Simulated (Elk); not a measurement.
**FeAs (Westerveldite): spin-resolved bands and density of states**

Wanted: the exchange-split electronic structure of FeAs (Westerveldite).

Calculated with Elk 11.2.3 (patched build); PBE; all-electron APW+lo, Dirac cores, scalar-relativistic bands.

The database entry behind the starting cell differs from later determinations by our own check (old inner coordinates), so it need not match the best structure at ambient conditions.

## 1. The starting structure

The structure is orthorhombic, space group Pnma (No. 62). Conventional cell: a = 5.439 Å, b = 3.373 Å, c = 6.028 Å, α = 90.00°, β = 90.00°, γ = 90.00°. Fe has 6 As at 2.34 to 2.57 Å nearest. Nearest to As lie 6 Fe at 2.34 to 2.57 Å. Farther neighbours are not listed.

## 2. Ground-state run

Bands and densities of states are read from a converged potential, so the magnetic state comes first.

This is the lowest of the starts that converged (antiferro +--+).

Moments are seeded by fields in the spheres (the last three columns under atoms), set against the wanted direction and reduced each loop.

elk.in reads:

```
tasks
  0

xctype
  20

rgkmax
  7.0

nempty
  8

swidth
  0.001837

reducebf
  0.5

epsengy
  1e-05

maxscl
  100

lmaxi
  3

spinpol
  .true.

sppath
  './'

avec
  10.27822039184 0.00000000000 0.00000000000
  0.00000000000 6.37404621836 0.00000000000
  0.00000000000 0.00000000000 11.39126907924

atoms
  2
  'Fe.in'
  4
  0.9900000000 0.7500000000 0.1900000000   0.000000 0.000000 -0.140000
  0.0100000000 0.2500000000 0.8100000000   0.000000 0.000000 0.140000
  0.5100000000 0.2500000000 0.6900000000   0.000000 0.000000 0.140000
  0.4900000000 0.7500000000 0.3100000000   0.000000 0.000000 -0.140000
  'As.in'
  4
  0.8000000000 0.7500000000 0.5800000000   0.000000 0.000000 0.000000
  0.2000000000 0.2500000000 0.4200000000   0.000000 0.000000 0.000000
  0.7000000000 0.2500000000 0.0800000000   0.000000 0.000000 0.000000
  0.3000000000 0.7500000000 0.9200000000   0.000000 0.000000 0.000000

ngridk
  6 10 6
```

Command:

```bash
$ OMP_NUM_THREADS=16 elk
```

Numbers of over 12 decimals in the logs are rounded to 6 here.

What it wrote:

```text
Warning(init1): few empty states an atom for a second variation :    8.000000000
 they are its basis, with spin, DFT+U, afieldc (12 by default), in Hartree-Fock and RDMFT; 30 and more for pressures
Warning(gndstate): core states of species 2 leak from the muffin-tin :   0.5148533662E-03

--- INFO.OUT ---
┌─────────────────────────┐
│ Elk code version 11.2.3 │
└─────────────────────────┘

All units are atomic (Hartree, Bohr, etc.)

┌─────────────────────────────────────────────────┐
│ Ground-state run starting from atomic densities │
└─────────────────────────────────────────────────┘

Lattice vectors :
   10.27822039       0.000000000       0.000000000
   0.000000000       6.374046218       0.000000000
   0.000000000       0.000000000       11.39126908

Species : 1 (Fe)
 parameters loaded from : Fe.in
 name : iron
 nuclear charge    :   -26.00000000
 electronic charge :    26.00000000
 atomic mass :    101799.2075
 muffin-tin radius :    2.189258120
 number of radial points in muffin-tin :    993
 inner part over the whole radius :   0.9855004807E-02
 number on inner part of muffin-tin    :    698
 approximate nuclear radius :   0.7160107270E-04
 number of mesh points to nuclear radius :    333
 atomic positions (lattice), magnetic fields (Cartesian) :
  1 :   0.49000000  0.25000000  0.19000000    0.00000000  0.00000000 -0.14000000
  2 :  -0.49000000 -0.25000000 -0.19000000    0.00000000  0.00000000  0.14000000
  3 :   0.01000000 -0.25000000 -0.31000000    0.00000000  0.00000000  0.14000000
  4 :  -0.01000000  0.25000000  0.31000000    0.00000000  0.00000000 -0.14000000

Species : 2 (As)
 parameters loaded from : As.in
 name : arsenic
 nuclear charge    :   -33.00000000
 electronic charge :    33.00000000
 atomic mass :    136573.7220
 muffin-tin radius :    2.189258120
 number of radial points in muffin-tin :    993
 inner part over the whole radius :   0.9972900053E-02
 number on inner part of muffin-tin    :    701
 approximate nuclear radius :   0.7712558785E-04
 number of mesh points to nuclear radius :    343
 atomic positions (lattice), magnetic fields (Cartesian) :
  1 :   0.30000000  0.25000000 -0.42000000    0.00000000  0.00000000  0.00000000
  2 :  -0.30000000 -0.25000000  0.42000000    0.00000000  0.00000000  0.00000000
  3 :   0.20000000 -0.25000000  0.08000000    0.00000000  0.00000000  0.00000000
  4 :  -0.20000000  0.25000000 -0.08000000    0.00000000  0.00000000  0.00000000

Total number of atoms per unit cell :    8
Total muffin-tin volume :    351.6167082
 ratio of muffin-tin to unit cell volume :   0.4711554933

Spin treatment :
 spin-polarised
 global magnetic field (Cartesian) :    0.000000000       0.000000000       0.000000000
 collinear magnetisation in z-direction

Number of Bravais lattice symmetries :    8
Number of crystal symmetries         :    8
Crystal has inversion symmetry
Real symmetric eigensolver will be used

k-point grid :      6    10     6
k-point offset :    0.000000000       0.000000000       0.000000000
k-point set is reduced with full crystal symmetry group
Total number of k-points :       96

Muffin-tin radius times maximum |G+k| :    7.000000000
 using average radius
Maximum |G+k| for APW functions       :    3.197430187
Maximum (1/2)|G+k|²                   :    5.111779901
Maximum |G| for potential and density :    12.00000000
Constant for pseudocharge density :    7
 order of it for each species :   14  14
 order of it for pair densities of each species (exact exchange by exxq0 0: 14) :   10  10
Radial integration step length :    1

G-vector grid sizes :     40    25    45
Number of G-vectors :    21781

Maximum angular momentum used for
 APW functions            :    8
 outer part of muffin-tin :    6
 inner part of muffin-tin :    3

Number of empty states         :     64
Total number of valence states :    254
Total number of core states    :    112

Third-order local-orbitals added for an l without core states : T
Total number of local-orbitals :    172

Exchange-correlation functional :     20     0     0
 Perdew-Burke-Ernzerhof, Phys. Rev. Lett. 77, 3865 (1996)
 gradient requirement :    1
 generalised gradient approximation (GGA)

Smearing type :    3
 Fermi-Dirac
Smearing width :   0.1837000000E-02
Effective electronic temperature (K) :    580.0787206

Mixing type :    3
 Broyden mixing, J. Phys. A: Math. Gen. 17, L317 (1984)

Kohn-Sham potential initialised from atomic data

┌──────────────────────────────┐
│ Self-consistent loop started │
└──────────────────────────────┘

┌─────────────────┐
│ Loop number : 1 │
└─────────────────┘

Energies :
 Fermi                       :     0.224621
 sum of occupied eigenvalues :     -8169.3849308628
 electron kinetic            :      14411.381765702
 core electron kinetic       :      13119.953493754
 Coulomb                     :     -27988.311777130
 Coulomb potential           :     -21819.567197132
 nuclear-nuclear             :     -2196.3946409960
 electron-nuclear            :     -29827.843893694
 Hartree                     :      4035.9267575603
 Madelung                    :     -17078.528178564
 xc potential                :     -760.82368609344
 xc effective B-field        :    -0.264571
 external B-field            :      0.000000
 exchange                    :     -548.87557255592
 correlation                 :     -11.428075401547
 electron entropic           :    -0.12452802828407E-02
 total energy                :     -14137.234904666
 (external B-field energy excluded from total)

Density of states at Fermi energy :    102.2927349
 (states/Hartree/unit cell)

Estimated indirect band gap :   0.6343835791E-03
 from k-point 74 to k-point 29
Estimated direct band gap   :   0.4588502083E-02
 at k-point 37

Charges :
 core                        :    112.0000000
 valence                     :    124.0000000
 interstitial                :    13.03253345
 muffin-tins (core leakage)
  species : 1 (Fe)
   atom 1                    :    25.02257810     ( -0.2205333889E-06)
   atom 2                    :    25.02257810     ( -0.2205333889E-06)
   atom 3                    :    25.02257810     ( -0.2205333889E-06)
   atom 4                    :    25.02257810     ( -0.2205333889E-06)
  species : 2 (As)
   atom 1                    :    30.71928854     (  0.5352938582E-03)
   atom 2                    :    30.71928854     (  0.5352938582E-03)
   atom 3                    :    30.71928854     (  0.5352938582E-03)
   atom 4                    :    30.71928854     (  0.5352938582E-03)
 total in muffin-tins        :    222.9674666
 total calculated charge     :    235.9977459
 total charge                :    236.0000000
 error                       :   0.2254071941E-02

Moments :
 interstitial                :   0.7839423785E-16
 muffin-tins
  species : 1 (Fe)
   atom 1                    :    1.801716771
   atom 2                    :   -1.801716771
   atom 3                    :   -1.801716771
   atom 4                    :    1.801716771
  species : 2 (As)
   atom 1                    :   0.2023274433E-01
   atom 2                    :  -0.2023274433E-01
   atom 3                    :  -0.2023274433E-01
   atom 4                    :   0.2023274433E-01
 total in muffin-tins        :    0.000000000
 total moment                :   0.7839423785E-16

[... earlier loops left out ...]

┌──────────────────┐
│ Loop number : 22 │
└──────────────────┘

Energies :
 Fermi                       :     0.356861
 sum of occupied eigenvalues :     -8143.8143664497
 electron kinetic            :      14407.856469988
 core electron kinetic       :      13119.576334875
 Coulomb                     :     -27983.973548520
 Coulomb potential           :     -21824.353128386
 nuclear-nuclear             :     -2196.3946409960
 electron-nuclear            :     -29813.938526533
 Hartree                     :      4026.3596190088
 Madelung                    :     -17071.796984327
 xc potential                :     -727.20854163513
 xc effective B-field        :    -0.109167
 external B-field            :      0.000000
 exchange                    :     -548.07186006753
 correlation                 :     -11.428120520230
 electron entropic           :    -0.11927019600554E-02
 total energy                :     -14135.618251821
 (external B-field energy excluded from total)

Density of states at Fermi energy :    94.05762849
 (states/Hartree/unit cell)

Estimated indirect band gap :   0.3880004563E-03
 from k-point 5 to k-point 9
Estimated direct band gap   :   0.3071496763E-02
 at k-point 25

Charges :
 core                        :    112.0000000
 valence                     :    124.0000000
 interstitial                :    13.38092100
 muffin-tins (core leakage)
  species : 1 (Fe)
   atom 1                    :    24.68681395     ( -0.2205342557E-06)
   atom 2                    :    24.68681395     ( -0.2205342557E-06)
   atom 3                    :    24.68681395     ( -0.2205342557E-06)
   atom 4                    :    24.68681395     ( -0.2205342557E-06)
  species : 2 (As)
   atom 1                    :    30.96795580     (  0.5148533662E-03)
   atom 2                    :    30.96795580     (  0.5148533662E-03)
   atom 3                    :    30.96795580     (  0.5148533662E-03)
   atom 4                    :    30.96795580     (  0.5148533662E-03)
 total in muffin-tins        :    222.6190790
 total calculated charge     :    235.9977432
 total charge                :    236.0000000
 error                       :   0.2256757260E-02

Moments :
 interstitial                :   0.2230722420E-16
 muffin-tins
  species : 1 (Fe)
   atom 1                    :    1.079912750
   atom 2                    :   -1.079912750
   atom 3                    :   -1.079912750
   atom 4                    :    1.079912750
  species : 2 (As)
   atom 1                    :   0.2943179545E-02
   atom 2                    :  -0.2943179545E-02
   atom 3                    :  -0.2943179545E-02
   atom 4                    :   0.2943179545E-02
 total in muffin-tins        :    0.000000000
 total moment                :   0.2230722420E-16

┌──────────────────────────────┐
│ Self-consistent loop stopped │
└──────────────────────────────┘

Warning : core states of species 2 leak from the muffin-tin :   0.5148533662E-03

Wrote STATE.OUT
```

Run time: 9.4 min. Hardware: 16 threads of Arm Neoverse V2, shared host; peak memory 2.5 GiB; 2.4 h of CPU time.

Spin moment in the muffin-tin sphere by atom:

| atom | spin moment in the muffin-tin sphere (μB) |
| --- | --- |
| Fe1 | 1.08 |
| Fe2 | -1.08 |
| Fe3 | -1.08 |
| Fe4 | 1.08 |
| As5 | 0.00 |
| As6 | 0.00 |
| As7 | 0.00 |
| As8 | 0.00 |

Numbers from this step:

| Item | Value |
| --- | --- |
| density of states at the Fermi level | 3.457 states/eV/cell |
| moment between the spheres | 0 μB |
| magnetization | 0 μB |
| final state | antiferromagnetic |

## 3. Bands and density of states

The potential is kept. Point names follow a standard table for this cell's lattice and can differ from other conventions. The density of states is interpolated from the levels on the mesh (so its value at the Fermi level can differ from the smeared one of the ground-state run), and the bands are solved anew along a path of special points.

elk.in reads:

```
tasks
  10
  20
  15
  33
  73

xctype
  20

rgkmax
  7.0

nempty
  8

swidth
  0.001837

reducebf
  0.5

epsengy
  1e-05

maxscl
  100

lmaxi
  3

spinpol
  .true.

sppath
  './'

avec
  10.27822039184 0.00000000000 0.00000000000
  0.00000000000 6.37404621836 0.00000000000
  0.00000000000 0.00000000000 11.39126907924

atoms
  2
  'Fe.in'
  4
  0.9900000000 0.7500000000 0.1900000000   0.000000 0.000000 -0.000140
  0.0100000000 0.2500000000 0.8100000000   0.000000 0.000000 0.000140
  0.5100000000 0.2500000000 0.6900000000   0.000000 0.000000 0.000140
  0.4900000000 0.7500000000 0.3100000000   0.000000 0.000000 -0.000140
  'As.in'
  4
  0.8000000000 0.7500000000 0.5800000000   0.000000 0.000000 0.000000
  0.2000000000 0.2500000000 0.4200000000   0.000000 0.000000 0.000000
  0.7000000000 0.2500000000 0.0800000000   0.000000 0.000000 0.000000
  0.3000000000 0.7500000000 0.9200000000   0.000000 0.000000 0.000000

ngridk
  6 10 6

wplot
  300 60 1
  -0.35000 0.25000

plot1d
  7 84
  0.00000000 0.00000000 0.00000000
  0.00000000 -0.50000000 0.00000000
  0.00000000 -0.50000000 0.50000000
  0.00000000 0.00000000 0.50000000
  0.00000000 0.00000000 0.00000000
  -0.50000000 0.00000000 0.00000000
  -0.50000000 -0.50000000 0.00000000

plot3d
  0 0 0
  1 0 0
  0 1 0
  0 0 1
  28 17 31
```

Command:

```bash
$ OMP_NUM_THREADS=16 elk
```

What it wrote:

```text
┌─────────────────────────────────┐
│ Elk code version 11.2.3 started │
└─────────────────────────────────┘

Info(readinput): the functional depends on the density's gradient
 muffin-tin radial points multiplied by    2.00000
 (not where nrmtscf is given)

┌───────────────────┐
│ Current task : 10 │
└───────────────────┘
Info(checkmt): changed muffin-tin radius of species 1 (Fe) from   2.4000 to   2.1893
Info(checkmt): changed muffin-tin radius of species 2 (As) from   2.4000 to   2.1893

Info(findsymcrys): atomic basis shift (lattice) :
  0.5000000000      0.5000000000       0.000000000
See GEOMETRY.OUT for new atomic positions

Info(writedos):
 Total density of states written to TDOS.OUT

 Partial density of states written to PDOS_Sss_Aaaaa.OUT
 for all species and atoms

 Spin-quantisation axis :    0.000000000       0.000000000       1.000000000

 Eigenvalues of a random matrix symmetrised with the site
 symmetries in the Yₗₘ basis written to ELMIREP.OUT for all
 species and atoms. Degenerate eigenvalues correspond to
 irreducible representations of each site symmetry group

 Interstitial density of states written to IDOS.OUT

 Fermi energy is at zero in plots

 DOS units are states/Hartree/unit cell

┌───────────────────┐
│ Current task : 20 │
└───────────────────┘

Info(bandstr):
 Band structure plot written to BAND.OUT

 Fermi energy is at zero in plot

 Vertex location lines written to BANDLINES.OUT

┌───────────────────┐
│ Current task : 15 │
└───────────────────┘

Warning(init1): few empty states an atom for a second variation :    8.000000000
 they are its basis, with spin, DFT+U, afieldc (12 by default), in Hartree-Fock and RDMFT; 30 and more for pressures

Info(writelsj):
 muffin-tin L, S and J expectation values written to LSJ.OUT

┌───────────────────┐
│ Current task : 33 │
└───────────────────┘

Info(rhoplot): 3D density plot written to RHO3D.OUT

┌───────────────────┐
│ Current task : 73 │
└───────────────────┘

Info(vecplot):
 3D magnetisation density written to MAG3D.OUT

┌──────────────────┐
│ Elk code stopped │
└──────────────────┘
```

Wall time 3 min (16 threads); peak memory 3.5 GiB; 18 min of CPU time.

The electronic bands at the labelled points (eV, zero at the Fermi level; # counts the bands kept):

| point | up #21 | up #22 | up #23 | up #24 | down #21 | down #22 | down #23 | down #24 |
| --- | --- | --- | --- | --- | --- | --- | --- | --- |
| Γ | -0.37 | -0.24 | -0.02 | 0.22 | -0.37 | -0.24 | -0.02 | 0.22 |
| 0.53 of the way | -0.43 | 0.00 | 0.20 | 0.42 | -0.43 | 0.00 | 0.20 | 0.42 |
| X | -0.43 | -0.30 | 0.22 | 0.45 | -0.43 | -0.30 | 0.22 | 0.45 |
| halfway | -0.37 | -0.37 | 0.25 | 0.42 | -0.37 | -0.37 | 0.25 | 0.43 |
| S | -0.45 | -0.44 | 0.27 | 0.43 | -0.45 | -0.44 | 0.27 | 0.43 |
| 0.53 of the way | -0.22 | -0.14 | 0.14 | 0.47 | -0.22 | -0.14 | 0.14 | 0.47 |
| Y | -0.37 | -0.25 | 0.50 | 1.09 | -0.37 | -0.25 | 0.50 | 1.09 |
| halfway | -0.37 | -0.14 | 0.25 | 0.36 | -0.37 | -0.14 | 0.25 | 0.36 |
| Γ | -0.37 | -0.24 | -0.02 | 0.22 | -0.37 | -0.24 | -0.02 | 0.22 |
| 0.45 of the way | -0.32 | -0.21 | 0.07 | 0.51 | -0.32 | -0.21 | 0.07 | 0.51 |
| Z | -0.24 | -0.24 | 0.69 | 0.69 | -0.24 | -0.24 | 0.69 | 0.69 |
| halfway | -0.14 | -0.14 | 0.24 | 0.24 | -0.14 | -0.14 | 0.24 | 0.24 |
| U | -0.10 | -0.10 | 0.36 | 0.36 | -0.10 | -0.10 | 0.36 | 0.36 |

The density of states has structure finer than the step of the table below, so its rows give means over 0.5 eV, whole bins alone (the curve runs from -9.52 to 6.75 eV). Peaks (eV: height): up = down -1.80: 6.18, -1.52: 5.85, -0.49: 7.71, -0.22: 7.71; Fe1 d up -1.80: 1.57, -1.47: 1.62, -1.09: 1.48, -0.54: 1.40; Fe1 d down -0.49: 1.86, -0.22: 2.35, 0.44: 1.66, 1.14: 0.829; As5 p up -5.93: 0.186, -3.05: 0.331, 2.78: 0.212, 3.81: 0.215; As5 p down -5.93: 0.192, -4.08: 0.192, -3.32: 0.269, 3.81: 0.210.

The density of states by energy, zero at the Fermi level; means over each step; values in states/eV/cell:

| energy (eV) | up = down | Fe1 d up | Fe1 d down | As5 p up | As5 p down |
| --- | --- | --- | --- | --- | --- |
| -7.5 | 0 | 0 | 0 | 0 | 0 |
| -7.0 | 0.0887 | 0.00207 | 0.00152 | 0.00593 | 0.00650 |
| -6.5 | 1.29 | 0.0338 | 0.0238 | 0.0883 | 0.0955 |
| -6.0 | 2.32 | 0.0727 | 0.0484 | 0.164 | 0.169 |
| -5.5 | 1.53 | 0.0677 | 0.0453 | 0.108 | 0.113 |
| -5.0 | 1.63 | 0.0932 | 0.0570 | 0.115 | 0.115 |
| -4.5 | 1.58 | 0.115 | 0.0627 | 0.111 | 0.108 |
| -4.0 | 2.35 | 0.215 | 0.101 | 0.149 | 0.169 |
| -3.5 | 3.57 | 0.497 | 0.203 | 0.207 | 0.219 |
| -3.0 | 4.97 | 0.724 | 0.393 | 0.299 | 0.226 |
| -2.5 | 3.75 | 0.616 | 0.385 | 0.172 | 0.141 |
| -2.0 | 3.57 | 0.851 | 0.411 | 0.0624 | 0.0551 |
| -1.5 | 5.10 | 1.40 | 0.592 | 0.0405 | 0.0563 |
| -1.0 | 4.38 | 1.17 | 0.624 | 0.0296 | 0.0467 |
| -0.5 | 5.70 | 0.998 | 1.40 | 0.0248 | 0.0449 |
| 0.0 | 2.99 | 0.359 | 0.910 | 0.0180 | 0.0224 |
| 0.5 | 3.13 | 0.315 | 0.942 | 0.0365 | 0.0471 |
| 1.0 | 3.08 | 0.376 | 0.724 | 0.0707 | 0.0670 |
| 1.5 | 2.85 | 0.310 | 0.568 | 0.0987 | 0.104 |
| 2.0 | 2.00 | 0.202 | 0.316 | 0.0954 | 0.109 |
| 2.5 | 2.27 | 0.203 | 0.317 | 0.140 | 0.135 |
| 3.0 | 2.28 | 0.173 | 0.303 | 0.166 | 0.150 |
| 3.5 | 2.41 | 0.176 | 0.295 | 0.187 | 0.189 |
| 4.0 | 1.11 | 0.0700 | 0.130 | 0.0989 | 0.0949 |
| 4.5 | 0.108 | 0.00442 | 0.00934 | 0.00804 | 0.00490 |
| 5.0 | 0.302 | 0.00815 | 0.0121 | 0.00559 | 0.00417 |
| 5.5 | 1.04 | 0.0295 | 0.0391 | 0.0214 | 0.0182 |
| 6.0 | 1.74 | 0.0430 | 0.0556 | 0.0424 | 0.0426 |

## 4. What came out

```
state          : antiferromagnetic
largest moment : 1.08 μB
```

In words: Right at the Fermi level (the table gives means over its steps) the density of states is 0.79 states/eV a cell for spin up and 0.79 for spin down. Within the window shown, the centres of the Fe1 d states of the two spins lie 0.99 eV apart, a rough measure of the splitting of the spins. The state is the lowest of the starts that converged. These are Kohn–Sham levels without spin–orbit coupling.

[Logs and program files are shortened in this print: banners, set-up blocks, solver, clock and traceback lines can be left out without a mark of their own.]

[Logs are printed without paths, hosts, clocks, repeated set-up lines and the standing remarks that a program may print on its own settings, such as how far it seeks lower states.]

[Hosts, paths, dates, database ids (printed as entryN), source tags and the programs' standing remarks are cut or masked in the printed files.]

[Where a cell is said to come from a database of computed structures, the database is the Materials Project.]
